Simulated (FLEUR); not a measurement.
# Does Co3Sn2S2 carry moments in FLEUR?, part 2 of 2

Aim: find out whether Co3Sn2S2 carries moments when they start parallel, and what they gain.

FLEUR MaX-R8.1; PBE; all-electron FLAPW, Dirac cores, scalar-relativistic bands.

So far. Step 2 (Start 1: ferro +++): After 34 cycles the largest moment stands at 0.342 μB.

## 3. Order 2, typed as no spin polarisation

Without spin polarisation no moment can form, so the difference from the other runs is what forming moments gains.

inp.xml

```
<?xml version="1.0" encoding="UTF-8" standalone="no"?>
<fleurInput fleurInputVersion="0.39">
   <comment>
      Co3Sn2S2
   </comment>
   <calculationSetup>
      <cutoffs Kmax="4.4" Gmax="13.2" GmaxXC="13.2" numbands="0"/>
      <scfLoop itmax="90" minDistance="0.00002" maxIterBroyd="15" imix="Anderson" alpha="0.05" precondParam="0.0" spinf="2.0" sdNocoIR="T"/>
      <coreElectrons ctail="T" frcor="F" kcrel="0" coretail_lmax="0"/>
      <xcFunctional name="pbe" relativisticCorrections="F"/>
      <magnetism jspins="1"/>
      <soc l_soc="F" theta="0.0" phi="0.0" spav="F"/>
      <expertModes spex="0" secvar="F"/>
      <geometryOptimization l_f="F" forcealpha="1.0" forcemix="BFGS" epsdisp="0.00001" epsforce="0.00001"/>
      <ldaU l_linMix="F" mixParam="0.05" spinf="1.0"/>
   </calculationSetup>
   <cell>
      <bzIntegration valenceElectrons="91.0" mode="hist" fermiSmearingEnergy="0.00183747">
         <kPointListSelection listName="default-1"/>
         <xi:include xmlns:xi="http://www.w3.org/2001/XInclude" href="kpts.xml"> </xi:include>
      </bzIntegration>
      <xi:include xmlns:xi="http://www.w3.org/2001/XInclude" href="sym.xml"> </xi:include>
      <bulkLattice scale="1.0">
         <bravaisMatrix>
            <row-1>    5.0619999213542934     2.9225470171889110     8.2690635760435764</row-1>
            <row-2>   -5.0619999213542934     2.9225470171889110     8.2690635760435764</row-2>
            <row-3>    0.0000000000000000    -5.8450940344912050     8.2690635759868840</row-3>
         </bravaisMatrix>
      </bulkLattice>
   </cell>
   <atomSpecies>
      <species name="Cobalt (Co)" element="Co" atomicNumber="27">
         <mtSphere radius="2.42" gridPoints="801" logIncrement="0.015"/>
         <atomicCutoffs lmax="10" lnonsphr="8"/>
         <electronConfig flipSpins="F">
            <coreConfig>(1s1/2) (2s1/2) (2p1/2) (2p3/2)</coreConfig>
            <valenceConfig>(3s1/2) (3p1/2) (3p3/2) (4s1/2) (3d3/2) (3d5/2)</valenceConfig>
            <stateOccupation state="(3d3/2)" spinUp="1.400000" spinDown="1.400000"/>
            <stateOccupation state="(3d5/2)" spinUp="2.100000" spinDown="2.100000"/>
         </electronConfig>
         <energyParameters s="4" p="4" d="3" f="4"/>
         <lo type="SCLO" l="0" n="3" eDeriv="0"/>
         <lo type="SCLO" l="1" n="3" eDeriv="0"/>
      </species>
      <species name="Tin (Sn)" element="Sn" atomicNumber="50">
         <mtSphere radius="2.51" gridPoints="829" logIncrement="0.016"/>
         <atomicCutoffs lmax="10" lnonsphr="8"/>
         <electronConfig flipSpins="F">
            <coreConfig>(1s1/2) (2s1/2) (2p1/2) (2p3/2) (3s1/2) (3p1/2) (3p3/2) (4s1/2) (3d3/2) (3d5/2) (4p1/2) (4p3/2)</coreConfig>
            <valenceConfig>(5s1/2) (4d3/2) (4d5/2) (5p1/2) (5p3/2)</valenceConfig>
            <stateOccupation state="(5p1/2)" spinUp="0.333333" spinDown="0.333333"/>
            <stateOccupation state="(5p3/2)" spinUp="0.666667" spinDown="0.666667"/>
         </electronConfig>
         <energyParameters s="5" p="5" d="5" f="4"/>
         <lo type="SCLO" l="2" n="4" eDeriv="0"/>
      </species>
      <species name="Sulfur (S)" element="S" atomicNumber="16">
         <mtSphere radius="1.58" gridPoints="523" logIncrement="0.022"/>
         <atomicCutoffs lmax="6" lnonsphr="4"/>
         <electronConfig flipSpins="F">
            <coreConfig>(1s1/2) (2s1/2) (2p1/2) (2p3/2)</coreConfig>
            <valenceConfig>(3s1/2) (3p1/2) (3p3/2)</valenceConfig>
            <stateOccupation state="(3p1/2)" spinUp="0.666667" spinDown="0.666667"/>
            <stateOccupation state="(3p3/2)" spinUp="1.333333" spinDown="1.333333"/>
         </electronConfig>
         <energyParameters s="3" p="3" d="3" f="4"/>
      </species>
   </atomSpecies>
   <atomGroups>
      <atomGroup species="Cobalt (Co)">
         <relPos label="                   1">.0000000000 .0000000000 1.000/2.000</relPos>
         <relPos label="                   2">1.000/2.000 .0000000000 .0000000000</relPos>
         <relPos label="                   3">.0000000000 1.000/2.000 .0000000000</relPos>
         <force calculate="T" relaxXYZ="TTT"/>
      </atomGroup>
      <atomGroup species="Tin (Sn)">
         <relPos label="                   4">1.000/2.000 1.000/2.000 1.000/2.000</relPos>
         <force calculate="T" relaxXYZ="TTT"/>
      </atomGroup>
      <atomGroup species="Tin (Sn)">
         <relPos label="                   5">.0000000000 .0000000000 .0000000000</relPos>
         <force calculate="T" relaxXYZ="TTT"/>
      </atomGroup>
      <atomGroup species="Sulfur (S)">
         <relPos label="                   6">.2830000000 .2830000000 .2830000000</relPos>
         <relPos label="                   7">-.2830000000 -.2830000000 -.2830000000</relPos>
         <force calculate="T" relaxXYZ="TTT"/>
      </atomGroup>
   </atomGroups>
   <output dos="F" band="F" slice="F">
      <bandDOS minEnergy="-.5*Htr" maxEnergy="0.5*Htr" sigma="0.015" storeEVData="T"/>
      <plotting iplot="0" polar="F">
         <plot TwoD="T" vec1="  1.0  0.0  0.0" vec2="  0.0  1.0  0.0" vec3="  0.0  0.0  1.0" zero="  0.0  0.0  0.0" file="plot"/>
      </plotting>
      <moessbauerParams electricFieldGradient="F" isomerShift="F" coreHyperfine="F" valenceHyperfine="F"/>
   </output>
</fleurInput>
```

crystal.txt

```
Co3Sn2S2
&input film=F cartesian=F /
2.67869500001  1.54654527931  4.37580000001
-2.67869500001  1.54654527931  4.37580000001
0.00000000000  -3.09309055868  4.37579999998
1.8897261246
1.0 1.0 1.0

7
27 0.00000000000  0.00000000000  0.50000000000
27 0.50000000000  0.00000000000  0.00000000000
27 0.00000000000  0.50000000000  0.00000000000
50 0.50000000000  0.50000000000  0.50000000000
50 0.00000000000  0.00000000000  0.00000000000
16 0.28300000000  0.28300000000  0.28300000000
16 0.71700000000  0.71700000000  0.71700000000

&kpt div1=8 div2=8 div3=8 gamma=T /
```

On the command line:

```sh
> OMP_NUM_THREADS=1 inpgen -f crystal.txt > inpgen.log  # inp.xml is then edited as shown
> OMP_NUM_THREADS=1 mpirun -n 4 fleur_MPI > fleur.log
```

Output:

```text
[banner, memory and clock lines left out]
Welcome to FLEUR        (www.flapw.de)
      MaX-Release 8.1          (www.max-centre.eu)

 ========== k-point set info ==========
 Selected k-point list: default-1
 k-point list type: mesh
 0 x 0 x 0
 Number of k points: 68

 ------------Calculation Setup---------------------------
 Number of PE/node        :            4
 Number of OMP-threads    :            1
 k-points in parallel     :            4
 pe's per k-point         :            1
 No of k-point loops      :           17
 Eigenvalue solver        :       lapack
 Number of basis functions:         1137
 Approximate size of matrices (H+S) per k-point:         0.019 GB
 Iteration:     1   Distance:      29.05409068 me/bohr^3
 Iteration:     2   Distance:      18.55399642 me/bohr^3
 Iteration:     3   Distance:      13.70427426 me/bohr^3
 Iteration:     4   Distance:       9.12333362 me/bohr^3
 Iteration:     5   Distance:       5.13655667 me/bohr^3
 Iteration:     6   Distance:       3.48483405 me/bohr^3
 Iteration:     7   Distance:       1.36273662 me/bohr^3
 Iteration:     8   Distance:       0.40481020 me/bohr^3
 Iteration:     9   Distance:       0.30565117 me/bohr^3
 Iteration:    10   Distance:       0.08822289 me/bohr^3
 Iteration:    11   Distance:       0.08777288 me/bohr^3
 Iteration:    12   Distance:       0.01493309 me/bohr^3
 Iteration:    13   Distance:       0.01244590 me/bohr^3
 Iteration:    14   Distance:       0.00404141 me/bohr^3
 Iteration:    15   Distance:       0.00112906 me/bohr^3
 Iteration:    16   Distance:       0.00102482 me/bohr^3
 Iteration:    17   Distance:       0.00087549 me/bohr^3
 Iteration:    18   Distance:       0.00034745 me/bohr^3
 Iteration:    19   Distance:       0.00010775 me/bohr^3
 Iteration:    20   Distance:       0.00003822 me/bohr^3
 Iteration:    21   Distance:       0.00002988 me/bohr^3
 Iteration:    22   Distance:       0.00000627 me/bohr^3

 ********************************************************************
 Run finished successfully
 Stop message:
   all done
 ********************************************************************

--- out.xml (last complete iteration) ---
<iteration numberForCurrentRun="   22" overallNumber="   22">
         [... left out ...]
         <bandgap value="0.0104040817" units="eV"/>
         <sumValenceSingleParticleEnergies value="-49.0313530913" units="Htr"/>
         <FermiEnergy value="0.3694919956" units="Htr"/>
         <valenceDensity>
            <mtCharges spin="1">
               <mtCharge atomType="1" total="16.6123922" s="2.4265693" p="6.5599518" d="7.5624696" f="0.0480651"/>
               <mtCharge atomType="2" total="11.9470241" s="1.0631690" p="0.8716692" d="9.9700738" f="0.0341202"/>
               <mtCharge atomType="3" total="11.9207939" s="1.0594913" p="0.8552679" d="9.9649874" f="0.0333274"/>
               <mtCharge atomType="4" total="2.3803545" s="0.9096350" p="1.4221405" d="0.0459553" f="0.0023153"/>
            </mtCharges>
            <spinDependentCharge spin="1" total="91.0000000" interstitial="12.5342963" mtSpheres="78.4657037"/>
            <totalCharge value="91.0000000000"/>
         </valenceDensity>
         [... left out ...]
         <totalEnergy value="   -17337.1885775982" units="Htr">
            <sumOfEigenvalues value="   -10295.3939061308">
               <coreElectrons value="-10246.3625530394"/>
               <valenceElectrons value="-49.0313530913"/>
            </sumOfEigenvalues>
            <densityCoulombPotentialIntegral value="-27621.5106654843"/>
            <densityEffectivePotentialIntegral value="-28352.3256941579"/>
            <chargeDenXCDenIntegral value="-561.3648636897"/>
            <FockExchangeEnergyValence value="0.0000000000"/>
            <FockExchangeEnergyCore value="0.0000000000"/>
         [... left out ...]
            <tkbTimesEntropy value="0.0019157097"/>
            <freeEnergy value="-17337.1904933080"/>
            <extrapolationTo0K value="-17337.1895354531"/>
         </totalEnergy>
         <densityConvergence units="me/bohr^3">
            <chargeDensity spin="1" distance="0.0000062726"/>
         </densityConvergence>
      </iteration>
```

Wall time 3.5 min (4 MPI ranks of Intel Xeon Platinum 8559C (Emerald Rapids), shared host); peak memory 0.53 GiB; 14 min of CPU time.

Numbers from this step:

```
free energy                                                       : -471768.9869 eV
program's band gap on this mesh (in a metal only a level spacing) : 0.01040 eV
final state                                                       : non-magnetic (no spin polarisation)
```

It lies 9.43 meV a seeded atom over the first start.

## 4. Energies of the orders

Free energies are divided by the number of seeded atoms.

Orders:

| start | final state | typed order kept | energy over the lowest (meV a seeded atom) | largest sphere moment (μB) | net moment (μB a primitive cell) | mesh matched | CPU time (s) |
| --- | --- | --- | --- | --- | --- | --- | --- |
| ferro +++ | ferromagnetic | yes | 0 | 0.3418 | 0.9649 | yes | 2621 |
| no spin polarisation | non-magnetic | - | 9.426 | 0 | 0 | yes | 829.9 |

## 5. Results

| Item | Value |
| --- | --- |
| lower run | with moments |
| largest site spin moment | 0.342 μB |
| energy gained by spin polarisation | 9.43 meV a seeded atom |

What this shows: The crystal holds moments, up to 0.342 μB, and the spinless run lies 9.43 meV a seeded atom higher. Spin polarisation gains little, as in a weak itinerant magnet. No antiferromagnetic order was tried, so the session says nothing on how the moments order.

[Logs and program files are shortened in this print: banners, set-up blocks, solver, clock and traceback lines can be left out without a mark of their own.]

[Logs are printed without paths, hosts, clocks, repeated set-up lines and the standing remarks that a program may print on its own settings, such as how far it seeks lower states.]

[Hosts, paths, dates, database ids (printed as entryN), source tags and the programs' standing remarks are cut or masked in the printed files.]

[Where a cell is said to come from a database of computed structures, the database is the Materials Project.]
